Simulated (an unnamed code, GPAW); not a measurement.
# Polarisability and absorbance of two-dimensional CdF2 (model structure)

Aim: how much light one layer of CdF2 (model structure) absorbs, and at which energies. The structure is a model built here, which may or may not match a known phase. The cell is first relaxed with the unnamed code.

Program: GPAW 26.7.0. Level of theory: DFT, PBE, plane-wave PAW (GPAW data sets), scalar-relativistic, RPA, optical limit. Results are calculated unless marked as measured.

This is a report of a sequence of runs, with most program output left out.

## Step 1: The structure

The cell holds 3 atoms: 1 Cd and 2 F. Its edges and angles: a = 3.128 Å, b = 3.128 Å, c = 28.211 Å, α = 90.0°, β = 90.0°, γ = 90.0°. All Cl replaced by F in a single layer of CdCl2. Vacuum lies along c. The height across the vacuum is the one that the program set for its solve, not the one typed.

## Step 2: Relaxation

Spectra hang on bond lengths, so the cell is first brought to its minimum.

This step: DFT, PBE, plane-wave PAW, default files, scalar-relativistic, relaxation (unnamed code).

The input, input.yaml:

```yaml
crystal:
  lattice:
    - [3.12810118, 0.0, 0.0]
    - [0.0, 3.12810118, 0.0]
    - [0.0, 0.0, 18.87485745]
  atoms:
    - { symbol: Cd, position: [0.0, 0.0, 0.5] }
    - { symbol: F, position: [0.5, 0.0, 0.44157016] }
    - { symbol: F, position: [0.0, 0.5, 0.55842984] }
  periodic: [true, true, false]
kpoints:
  mp_grid: { grid: [7, 7, 1] }
scf:
  occupations: { method: fermi_dirac, width: 0.05 }
hamiltonian:
  xc: pbe
output:
  forces: true
  stress: true
relax:
  f_tol: 0.02
  max_steps: 50
  cell: {}
```

Launch:

```sh
$ dft run input.yaml --threads 1 --pin off --max-ram 4096MiB --backend cpu --events-out ev --progress --plain --runs-dir out
```

It took 75 s on 1 thread of Arm Neoverse V2, shared host; peak memory 0.47 GiB.

With the open boundary the program solves in a cell lengthened to 28.2 Å along the normal; volumes below are of that cell.

Step by step:

```
step  energy less that of the first step (eV)  largest force component (eV/Å)  volume (Å³)
   1                                   0.0000                          4.5251       276.05
   2                                  -1.4026                          1.2588       303.74
   3                                  -1.6333                          0.3303       326.29
   4                                  -1.6527                          0.0777       342.06
   5                                  -1.6558                          0.0499       339.14
   6                                  -1.6564                          0.0001       338.69
  7*                                  -1.8131                          0.0069       338.69
   8                                  -1.8888                          0.0023       359.68
   9                                  -1.9148                          0.0601       391.03
  10                                  -1.9150                          0.0193       391.43
  11                                  -1.9149                          0.0002       391.59
 12*                                  -1.9861                          0.0001       391.59
  13                                  -1.9943                          0.0237       413.59
  14                                  -1.9924                          0.0004       417.28
 15*                                  -2.0088                          0.0003       417.28
  16                                  -2.0078                          0.0014       420.75
 17*                                  -2.0093                          0.0014       420.75
```

Relaxation steps marked * repeat the geometry before them on a plane-wave basis chosen anew for their cell, so energy and pressure can jump there.

The run keeps the 8 symmetry operations that it works with, so distortions that break them were not tested.

```
cell as run  before  after   change
      a (Å)   3.128  3.862  +23.5 %
      b (Å)   3.128  3.862  +23.5 %
```

The atoms that moved most (Å, along periodic axes as changes of fractional coordinates times the final cell, across vacuum about the mean position):

```
atom     dx     dy      dz  length
  F3  0.000  0.000  -0.166   0.166
  F2  0.000  0.000   0.166   0.166
```

Final coordinates:

```
Cd F
1.0
     3.86189    0.00000    0.00000
     0.00000    3.86189    0.00000
     0.00000    0.00000   28.21142
Cd F
1 2
Direct
  0.00000 0.00000 0.33453
  0.50000 0.00000 0.30133
  0.00000 0.50000 0.36772
```

The relaxation ends with a largest force component of 0.0014 eV/Å.

## Step 3: Ground state

First the ground state: is it a metal or has it a gap?

This step: DFT, PBE, plane-wave PAW (GPAW data sets), scalar-relativistic, ground state (GPAW 26.7.0).

The cell differs from the one that the last finished run ended in (c 28.211 → 18.875 Å).

The input, gs.py:

```python
from ase import Atoms
from ase.dft.bandgap import bandgap
from gpaw import GPAW, PW, FermiDirac

atoms = Atoms(['Cd', 'F', 'F'],
              cell=[[3.861886697500, 0.000000000000, 0.000000000000],
                    [0.000000000000, 3.861886697500, 0.000000000000],
                    [0.000000000000, 0.000000000000, 18.874857450000]],
              scaled_positions=[[1.000000000000, 1.000000000000, 0.500000000000],
                                [0.500000000000, 0.000000000000, 0.450388016400],
                                [0.000000000000, 0.500000000000, 0.549611983600]],
              pbc=[True, True, False])
atoms.calc = GPAW(mode=PW(400), xc='PBE', kpts={'size': (6, 6, 1), 'gamma': True},
                  occupations=FermiDirac(0.05), maxiter=150, txt='gs.txt')
print('energy (eV)', atoms.get_potential_energy())
print('Fermi level (eV)', atoms.calc.get_fermi_level())
print('valence electrons', atoms.calc.get_number_of_electrons())
print('gap (eV)', bandgap(atoms.calc, output=None)[0])
print('direct gap (eV)', bandgap(atoms.calc, direct=True, output=None)[0])
atoms.calc.write('gs.gpw')
```

Launch:

```sh
$ OMP_NUM_THREADS=1 python gs.py
```

This step gave:

- energy: -8.073 eV
- Fermi energy: -5.725 eV
- gap on the k-mesh: 3.766 eV
- direct gap on the mesh: 3.903 eV
- electrons: 26

There is a gap, 3.77 eV on this mesh (points off the mesh can give less), so no carriers' term is needed.

## Step 4: Bands for the response

At the fixed density, many empty bands are solved on the mesh of the response, since the spectrum sums over them.

This step: DFT, PBE, plane-wave PAW (GPAW data sets), scalar-relativistic, bands at fixed density (GPAW 26.7.0).

The input, nscf.py:

```python
from ase.dft.bandgap import bandgap
from gpaw import GPAW, FermiDirac

calc = GPAW('gs.gpw').fixed_density(kpts={'size': (16, 16, 1), 'gamma': True}, nbands=62, convergence={'bands': 56},
                                    occupations=FermiDirac(0.001), txt='nscf.txt')
print('gap (eV)', bandgap(calc, output=None)[0])
print('direct gap (eV)', bandgap(calc, direct=True, output=None)[0])
print('top band over the Fermi level (eV)', min(calc.get_eigenvalues(kpt=k)[55] for k in range(len(calc.get_ibz_k_points()))) - calc.get_fermi_level())
calc.write('full.gpw', mode='all')
```

Launch:

```sh
$ OMP_NUM_THREADS=1 python nscf.py
```

Numbers from this step:

```
gap on the k-mesh : 3.767 eV
```

## Step 5: Dielectric function, RPA

Local fields let the induced charge screen the field inside the cell, which as a rule lowers ε, most along directions where the density is uneven.

This step: DFT, PBE, plane-wave PAW (GPAW data sets), scalar-relativistic, RPA, optical limit (GPAW 26.7.0).

The input, df.py:

```python
from gpaw.response.df import DielectricFunction

df = DielectricFunction('full.gpw', frequencies={'type': 'nonlinear', 'domega0': 0.03, 'omega2': 8},
                        ecut=50,
                        eta=0.2,
                        nbands=56,
                        truncation='2D',
                        txt='df.txt')
for direction in ['x', 'z']:
    df.get_polarizability(xc='RPA', direction=direction, filename=f'df_{direction}.csv')
```

Launch:

```sh
$ OMP_NUM_THREADS=1 python df.py
```

This step gave:

- static polarisability along x: 0.3734 Å
- strongest absorbance peak: 13.83 eV
- peak absorbance: 3.164 %

Some rows of df_x.csv (energy; Re and Im without local fields; Re and Im with them):

```text
0.000000, 0.386798, 0.000000, 0.373409, 0.000000
0.555532, 0.389243, 0.001790, 0.375791, 0.001745
1.143969, 0.397549, 0.003971, 0.383887, 0.003872
1.768324, 0.414403, 0.007128, 0.400322, 0.006952
2.431988, 0.446146, 0.012901, 0.431292, 0.012589
3.138794, 0.512254, 0.028834, 0.495811, 0.028131
3.893091, 0.694685, 0.179887, 0.673989, 0.174579
4.699832, 0.421989, 0.387470, 0.408338, 0.380892
5.564682, 0.316473, 0.372090, 0.308434, 0.367447
6.494155, 0.263438, 0.366349, 0.258757, 0.369982
7.495775, 0.176394, 0.272382, 0.134525, 0.295393
8.578281, 0.278694, 0.311267, 0.209789, 0.275084
9.751884, 0.196983, 0.461959, 0.201332, 0.385489
11.028587, 0.020742, 0.378825, 0.045025, 0.362332
12.422601, 0.046038, 0.341538, 0.033015, 0.314646
13.950874, -0.084101, 0.397769, -0.062498, 0.362745
15.633783, -0.105318, 0.278471, -0.071699, 0.246904
17.496047, -0.089040, 0.212791, -0.061240, 0.203267
19.567954, -0.113692, 0.163041, -0.092125, 0.168622
```

The absorbance of the free sheet, E ∥ x has structure finer than the step of the table below, so its rows give means over 1 eV, whole bins alone (the curve runs from 0 to 19.9 eV). Peaks (eV: height): 6.7: 1.68, 13.9: 3.16.

Values under the direct gap are tails of Lorentzian lines. Table of absorbance of the free sheet, E ∥ x by photon energy; means over each step:

photon energy (eV), absorbance of the free sheet, E ∥ x (%) and a bar:
```
        1       0.00 
        2       0.01 
        3       0.05 #
        4       0.64 #######
        5       1.18 ############
        6       1.36 ##############
        7       1.56 ################
        8       1.30 #############
        9       1.67 #################
       10       2.39 #########################
       11       2.43 #########################
       12       2.37 ########################
       13       2.57 ##########################
       14       2.93 ##############################
       15       2.35 ########################
       16       2.32 ########################
       17       2.21 #######################
       18       2.33 ########################
       19       2.18 ######################
```

The Im polarisability per area has structure finer than the step of the table below, so its rows give means over 1 eV, whole bins alone (the curve runs from 0 to 19.9 eV). Peaks (eV: height): E ∥ x 4.4: 0.402, 10.0: 0.401, 13.8: 0.372; E ∥ z 6.4: 0.0663, 18.4: 0.243.

Values under the direct gap are tails of Lorentzian lines. Table of Im polarisability per area by photon energy; means over each step:

```
photon energy (eV)  E ∥ x (Å)  E ∥ z (Å)
                 1    0.00338     4.7e-4
                 2    0.00882    0.00115
                 3     0.0263    0.00294
                 4      0.244     0.0207
                 5      0.375     0.0391
                 6      0.361     0.0568
                 7      0.356     0.0475
                 8      0.258     0.0262
                 9      0.295     0.0285
                10      0.385     0.0445
                11      0.356     0.0778
                12      0.318      0.109
                13      0.319      0.107
                14      0.339      0.122
                15      0.252      0.157
                16      0.233      0.209
                17      0.209      0.226
                18      0.209      0.234
                19      0.184      0.234
```

Table of Re polarisability per area by photon energy:

```
photon energy (eV)  E ∥ x (Å)  E ∥ z (Å)
               0.0      0.373      0.143
               0.5      0.375      0.143
               1.0      0.381      0.144
               1.5      0.392      0.145
               2.0      0.409      0.147
               2.5      0.436      0.151
               3.0      0.479      0.156
               3.5      0.560      0.165
               4.0      0.680      0.175
               4.5      0.457      0.166
               5.0      0.376      0.162
               5.5      0.317      0.162
               6.0      0.282      0.159
               6.5      0.259      0.133
               7.0      0.163      0.122
               7.5      0.135      0.127
               8.0      0.179      0.140
               8.5      0.209      0.150
               9.0      0.223      0.164
               9.5      0.230      0.171
              10.0      0.151      0.187
              10.5      0.104      0.192
              11.0     0.0483      0.198
              11.5     0.0499      0.192
              12.0     0.0493      0.179
              12.5     0.0311      0.166
              13.0     0.0526      0.164
              13.5     0.0215      0.175
              14.0    -0.0720      0.185
              14.5    -0.0937      0.185
              15.0    -0.0594      0.188
              15.5    -0.0671      0.188
              16.0    -0.0773      0.169
              16.5    -0.0731      0.142
              17.0    -0.0737      0.114
              17.5    -0.0612      0.104
              18.0    -0.0811     0.0864
              18.5    -0.0894     0.0626
              19.0    -0.0997     0.0539
              19.5    -0.0930     0.0281
```

## Step 6: Results

```json
{"static polarisability along x": "0.373 Å", "strongest absorbance peak": "13.8 eV", "peak absorbance": "3.16 %"}
```

At this level (PBE, RPA) the CdF2 sheet has a static in-plane polarisability of 0.37 Å and absorbs 0.0 % of green light at normal incidence. In the base run the highest peak of the absorbance is 3.2 % of normally incident light, at 13.83 eV (E ∥ x, up to 20 eV). On the mesh the gap is 3.77 eV and the least direct gap 3.90 eV, so on this mesh the band edges lie at different points. Excitons and phonon-assisted transitions are missing; PBE gaps are as a rule too small, which pulls the onset down and the polarisability up. The sum runs over mesh points, so small or evenly spaced maxima can still be ripples of the mesh. GPAW gives the polarisability directly, with the Coulomb interaction cut off across the sheet. In this version of GPAW the matrix elements of the optical limit are incomplete, which can lower ε − 1 by up to a tenth where first-row anions or d states rule, and shift it by more in d metals.

[Machine, clock and banner lines and Python warnings are left out of the logs.]

[Logs are printed without paths, hosts, clocks, repeated set-up lines and the standing remarks that a program may print on its own settings, such as how far it seeks lower states.]

[Hosts, paths, dates, database ids (printed as entryN), source tags and the programs' standing remarks are cut or masked in the printed files.]
